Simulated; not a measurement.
# KZnF3 after a short run at 300 K: spectral function in the small cell's zone, part 2 of 2

Aim: the bands of KZnF3 after a short run at 300 K unfolded onto the small cell's zone, to see what atomic motion does to them.

DFT, PBEsol, plane-wave PAW, default files, scalar-relativistic.

So far, gap on the k-mesh (eV): step 3 (unfolding onto the small cell) 3.66.

## 4. The host crystal

System of this step: KZnF3. It takes space group Pm-3m (No. 221, cubic). Conventional cell: a = 4.050 Å, b = 4.050 Å, c = 4.050 Å, α = 90.00°, β = 90.00°, γ = 90.00°. Zn has 6 F at 2.02 Å nearest. K has 12 F at 2.86 Å nearest. F has 2 Zn at 2.02 Å and 4 K at 2.86 Å nearest. Farther neighbours and most contacts between anions are not listed.

The perfect host is the reference for the supercell.

Contents of input.yaml:

```yaml
crystal:
  lattice:
    - [4.05, 0.0, 0.0]
    - [0.0, 4.05, 0.0]
    - [0.0, 0.0, 4.05]
  atoms:
    - { symbol: Zn, position: [0.5, 0.5, 0.5] }
    - { symbol: K, position: [0.0, 0.0, 0.0] }
    - { symbol: F, position: [0.5, 0.0, 0.5] }
    - { symbol: F, position: [0.0, 0.5, 0.5] }
    - { symbol: F, position: [0.5, 0.5, 0.0] }
kpoints:
  mp_grid: { grid: [8, 8, 8] }
  band_path:
    path:
      - [[0.0, 0.0, 0.0], [0.0, 0.5, 0.0], [0.5, 0.5, 0.0], [0.0, 0.0, 0.0], [0.5, 0.5, 0.5], [0.0, 0.5, 0.0]]
      - [[0.5, 0.5, 0.5], [0.5, 0.5, 0.0]]
    npoints: 11
scf:
  occupations: { method: fermi_dirac, width: 0.02 }
  n_extra_bands: 12
hamiltonian:
  xc: pbesol
  pseudopotentials: { kind: paw }
output:
  forces: true
  stress: true
  dos:
    projected: true
    de: 0.05
    e_range: [-30, 12]
    nscf_kmesh: { grid: [10, 10, 10] }
  fatbands: true
```

Command:

```sh
$ dft run input.yaml --threads 4 --pin off --max-ram 10240MiB --backend cpu --events-out ev --progress --plain --runs-dir out
```

It took 3.4 s on 4 threads of AMD EPYC 7B13 (Zen 3), shared host; peak memory 0.47 GiB; 12 s of CPU time.

Numbers from this step:

- free energy: -7202.6527 eV
- Fermi energy: 5.979 eV
- symmetry operations: 48
- pressure: 0.1403 GPa
- gap on the k-mesh: 3.712 eV
- gap on the path: 3.712 eV
- least direct gap on the path: 5.537 eV
- valence top on path: 0 eV

The electronic bands at the labelled points (eV, zero at the valence-band maximum; v1 is the highest filled band, c1 the lowest empty one):

```tsv
point	v4	v3	v2	v1	c1
Γ	-2.03	-1.82	-1.82	-1.82	3.71
0.45 of the way	-1.99	-1.82	-1.79	-1.79	4.67
X	-2.00	-1.68	-1.68	-1.61	6.51
0.45 of the way	-1.90	-1.73	-1.65	-0.75	6.99
M	-1.78	-1.78	-1.47	0.00	7.99
0.45 of the way	-1.87	-1.80	-1.79	-0.89	5.98
Γ	-2.03	-1.82	-1.82	-1.82	3.71
0.45 of the way	-2.00	-1.79	-1.18	-1.18	5.98
R	-1.45	-1.45	0.00	0.00	8.34
0.55 of the way	-1.72	-1.61	-1.26	-0.61	7.32
X	-2.00	-1.68	-1.68	-1.61	6.51
jump to R	-1.45	-1.45	0.00	0.00	8.34
0.55 of the way	-1.70	-1.46	-1.11	0.00	8.11
M	-1.78	-1.78	-1.47	0.00	7.99
```

Of the projections kept (Zn s, Zn d, K s, K p, F s, F p, not projected), the largest for each band there; the rest of the weight can lie on other orbitals:

```tsv
point	v4	v3	v2	v1	c1
Γ	F p 1.00	F p 0.99	F p 0.99	F p 0.99	Zn s 0.47
X	F p 0.99	F p 0.77	F p 0.77	Zn d 0.57	Zn s 0.73
M	F p 0.75	F p 0.75	F p 1.00	F p 0.59	Zn s 0.66
Γ	F p 1.00	F p 0.99	F p 0.99	F p 0.99	Zn s 0.47
R	F p 1.00	F p 1.00	F p 0.59	F p 0.59	not projected 1.00
X	F p 0.99	F p 0.77	F p 0.77	Zn d 0.57	Zn s 0.73
```

Simulated valence spectra by photon energy, shown to 13 eV, since a deeper line would dwarf them at some energies; the 100 % can be that line's tail at the edge; this run's widths, added to any smearing of the DOS itself: Gaussian 0.6 eV, Lorentzian 0.1 eV plus 0.05 an eV of depth. The intensity by binding energy, zero at the valence-band maximum; values in % of the maximum within 13 eV:

```tsv
binding energy (eV)	21.2 eV	40.8 eV	1486.7 eV	5950 eV	8047.8 eV
-1	0.714	0.733	1.13	1.07	1.18
0	6.40	6.53	9.86	5.47	5.03
1	20.5	20.7	23.8	14.4	14.0
2	97.8	97.8	76.0	42.9	40.2
3	16.2	16.8	37.1	21.0	19.5
4	34.9	36.7	99.2	49.5	42.9
5	22.2	22.8	41.5	28.3	29.7
6	8.87	9.03	12.5	18.7	24.7
7	1.18	1.27	3.24	4.03	4.73
8	0.499	0.638	3.36	4.18	4.61
9	0.297	0.659	7.38	8.72	9.13
10	-	3.09	55.6	61.1	61.3
11	-	2.20	39.1	43.5	43.8
12	-	0.420	6.14	8.04	8.69
```

Maxima picked by a test of local sharpness, so broad peaks and shoulders can be missing; peaks within 0.45 eV of a curve's cut are left out. Valence peaks, by row:

```tsv
photon energy (eV)	binding energy (eV)	height (% of the maximum within 13 eV)	main shell	its share (%)
21.2	4.212	37.48	F 2p	86.22
21.2	1.912	100	F 2p	96.57
40.8	21.01	6.212	F 2s	97.84
40.8	10.41	4.97	K 3p	83.38
40.8	4.162	39.02	F 2p	81.11
40.8	1.912	100	F 2p	95.34
1487	26.81	53.63	K 3s	96.97
1487	21.01	127.7	F 2s	98.08
1487	10.41	91.32	K 3p	98.28
1487	3.962	100	Zn 3d	92.9
1487	2.012	76.29	Zn 3d	71.35
5950	26.81	256.4	K 3s	98.35
5950	21.01	336.5	F 2s	96.86
5950	10.41	100	K 3p	96.44
5950	5.362	29.25	Zn 4s	44
5950	3.962	49.67	Zn 3d	85.38
5950	2.062	43.31	Zn 3d	57.45
8048	26.81	359.1	K 3s	98.52
8048	21.01	420.9	F 2s	96.38
8048	10.41	100	K 3p	95.46
8048	5.512	35.11	Zn 4s	64.32
8048	4.012	43.03	Zn 3d	79.27
8048	2.062	40.78	Zn 3d	49.64
```

Recipe: projected DOS times atomic cross section and asymmetry factor (linear light, 10° from the polarisation), occupied states only, Fermi edge at 300 K, a Lorentzian width of 0.1 eV growing by 0.05 eV per eV of binding energy, and a resolution of 0.6 eV. Curves are cut 10 eV under the photon energy, above any shell that the free atom's threshold puts out of reach, or at the lower edge of the window: 9.4 eV at 21.2 eV, 25.8 eV at 40.8 eV, 28.1 eV at 1486.7 eV, 28.1 eV at 5950 eV and 28.1 eV at 8047.8 eV. Matrix elements of the solid and inelastic losses aren't modelled, nor non-dipole terms, which matter above 3 keV.

Share of each shell in the spectrum's area (%), by photon energy:

```tsv
shell	21.2 eV	40.8 eV	1486.7 eV	5950 eV	8047.8 eV
Zn 4s	0.0	0.1	0.8	2.7	3.3
Zn 3d	7.6	9.4	31.3	7.4	4.8
K 3s	0.0	0.0	13.5	34.0	38.2
K 3p	0.0	2.5	15.5	8.6	6.8
F 2s	0.0	5.7	33.8	45.7	45.6
F 2p	92.3	82.4	5.0	1.3	0.9
```

At this level the gap is 3.71 eV on the path.

## 5. Another try

In this try the input is made faulty on purpose, to show what that does.

This step: DFT, PBEsol, plane-wave PAW, default files, scalar-relativistic; changed: crystal.atoms[16].position = [0.29292921, 0.48528541, 0.31541689], scf.max_iter = 80.

System of this step: KZnF3. The cell holds 20 atoms: 4 Zn, 4 K and 12 F. Its edges and angles: a = 7.015 Å, b = 7.015 Å, c = 7.015 Å, α = 109.5°, β = 109.5°, γ = 109.5°. It derives from KZnF3. How the cell was made: md; 300 K.

Contents of input.yaml:

```yaml
crystal:
  lattice:
    - [4.05, -4.05, -4.05]
    - [-4.05, 4.05, -4.05]
    - [4.05, 4.05, 4.05]
  atoms:
    - { symbol: Zn, position: [0.5053868321, 0.5028468491, 0.504109537] }
    - { symbol: Zn, position: [-0.005478412, -0.021506593, 0.4980315869] }
    - { symbol: Zn, position: [-0.0187730028, 0.4792528587, -0.0154202357] }
    - { symbol: Zn, position: [0.5049200731, -0.0023501363, 0.0122700288] }
    - { symbol: K, position: [0.5039348302, 0.4851561953, -0.0003561688] }
    - { symbol: K, position: [0.0006228263, 0.0081032434, 0.0058189214] }
    - { symbol: K, position: [0.0007848623, 0.474599017, 0.5007119776] }
    - { symbol: K, position: [0.4866476584, -0.0242903348, 0.4871209223] }
    - { symbol: F, position: [0.4877127033, 0.2310495441, 0.2457514139] }
    - { symbol: F, position: [-0.0363633036, 0.7214394063, 0.2262565124] }
    - { symbol: F, position: [0.0152829432, 0.2405550959, 0.7354989051] }
    - { symbol: F, position: [0.4771040518, 0.7218058846, 0.7601641511] }
    - { symbol: F, position: [0.2312008173, 0.4852854057, 0.2536884948] }
    - { symbol: F, position: [0.7661072569, -0.0190197577, 0.2367459759] }
    - { symbol: F, position: [0.747211477, 0.4978483322, 0.7398208141] }
    - { symbol: F, position: [0.2322783564, -0.0415230246, 0.743105021] }
    - { symbol: F, position: [0.29292921, 0.48528541, 0.31541689] }
    - { symbol: F, position: [0.2617938896, 0.2376155865, 0.5056849613] }
    - { symbol: F, position: [0.2404647389, 0.7402516476, 0.0324897713] }
    - { symbol: F, position: [0.7193535646, 0.2465832307, -0.0196957383] }
kpoints:
  mp_grid: { grid: [4, 4, 4] }
scf:
  occupations: { method: fermi_dirac, width: 0.02 }
  n_extra_bands: 16
  max_iter: 80
hamiltonian:
  xc: pbesol
  pseudopotentials: { kind: paw }
output:
  forces: true
  stress: true
  eigenstates:
    kpoints:
      - [0.0, 0.0, 0.0]
      - [-0.25, 0.25, 0.25]
      - [-0.5, 0.5, 0.5]
      - [-0.25, 0.25, -0.25]
      - [0.0, 0.0, -0.25]
      - [0.0, 0.0, 0.5]
      # [... 6 more points ...]
      - [-0.5, 0.25, -0.25]
      - [-0.25, -0.25, 0.25]
    e_range: [-9.0, 7.0]
    unfold: { supercell_matrix: [[1, -1, -1], [-1, 1, -1], [1, 1, 1]] }
```

Elapsed: 1.9 min, on 4 threads; peak memory 1.3 GiB.

Residual by cycle:

cycle, log10 residual and a bar from the least value:
```
        1        4.0 ############################
        2        4.8 ##############################
        4        2.5 ########################
        5        2.2 ########################
        7        0.8 ####################
        8        0.1 ###################
       10       -0.9 ################
       11       -1.9 ##############
       13       -3.8 #########
       14       -4.7 #######
       16       -6.4 ###
       17       -7.6
```

The SCF loop closed, but a setting was changed on purpose, so the numbers serve as a test and not as the result.

The fault put into the input: atoms that overlap (crystal.atoms[16].position = [0.29292921, 0.48528541, 0.31541689]).

Side by side:

```tsv
quantity	this run	sound run	difference
free energy (eV)	-28533.96	-28810.13	276
energy at zero smearing (eV)	-28533.96	-28810.13	276
Fermi energy (eV)	8.8971	5.9077	2.99
pressure (GPa)	192.93	0.57892	192
gap on the k-mesh (eV)	0.37411	3.6609	-3.29
```

One result that differs is the pressure, 193 GPa against 0.579 GPa.

## 6. Outcome

| Quantity | Value |
| --- | --- |
| least gap of the main run, on its meshes and path | 3.66 eV |
| valence top among the solved points | 0.00 eV, weight 0.45 at (0.50, 0.50, 0.00) of the small cell's zone |
| conduction bottom among the solved points | 3.66 eV, weight 0.95 at (0.00, 0.00, 0.00) of the small cell's zone |
| weight of the stored levels near the edges (6 eV each way at most) held by levels of under half a state | 57 %, in 29.7 levels a point |
| strongest listed peak within 13 eV of the zero, at 1486.7 eV | 10.4 eV binding, mostly K 3p |
| strongest listed peak within 13 eV of the zero, at 21.2 eV | 2.0 eV binding, mostly F 2p |
| Zn 3d centre of the filled part | -3.43 eV (10.0 states an atom) |

In words: In KZnF3 after a short run at 300 K, 9 % of the unfolded weight of the stored levels near the edges (6 eV each way at most) lies in levels of weight 0.8 or more, which follow one band of the small cell, and 57 % in levels under 0.5 (counting the strongest levels, 40 or so a point); close or degenerate levels can share a band's weight without a visible splitting, and the cell has a gap of 3.66 eV. At 21.2 eV the valence spectrum has its highest listed peaks within 8.85 eV at 2.0 eV (F 2p) and 4.3 eV (F 2p). At 1486.7 eV the valence spectrum has its highest listed peaks within 13 eV at 2.0 eV (Zn 3d), 4.0 eV (Zn 3d), 5.3 eV (Zn 3d) and 10.4 eV (K 3p). The shell named is the one with most of the intensity, cross sections included, not always the one with most states there. In the main run, from 1486.7 eV towards hard X-rays the K 3s share grows by 18 points, as its cross section falls more slowly with photon energy than those of the shells it gains on. The spectra rest on a 4×4×4 mesh, so closely spaced maxima can be ripples of the mesh. Semilocal Kohn–Sham gaps are too small. Point labels of the unfolded spectra are those of the small cell's ideal zone; band tables of other cells use their own zones, and a strained cell shifts the points a little. One cell of 20 atoms and one direction of each star were sampled; over many such cells the split levels would merge into broadened bands.

[Logs are printed without paths, hosts, clocks, repeated set-up lines and the standing remarks that a program may print on its own settings, such as how far it seeks lower states.]

[Hosts, paths, dates, database ids (printed as entryN), source tags and the programs' standing remarks are cut or masked in the printed files.]

[Maps of the electrostatic potential energy from the program leave out the sawtooth potential of an applied field or a dipole correction, so their vacuum need not be flat; work functions include it.]
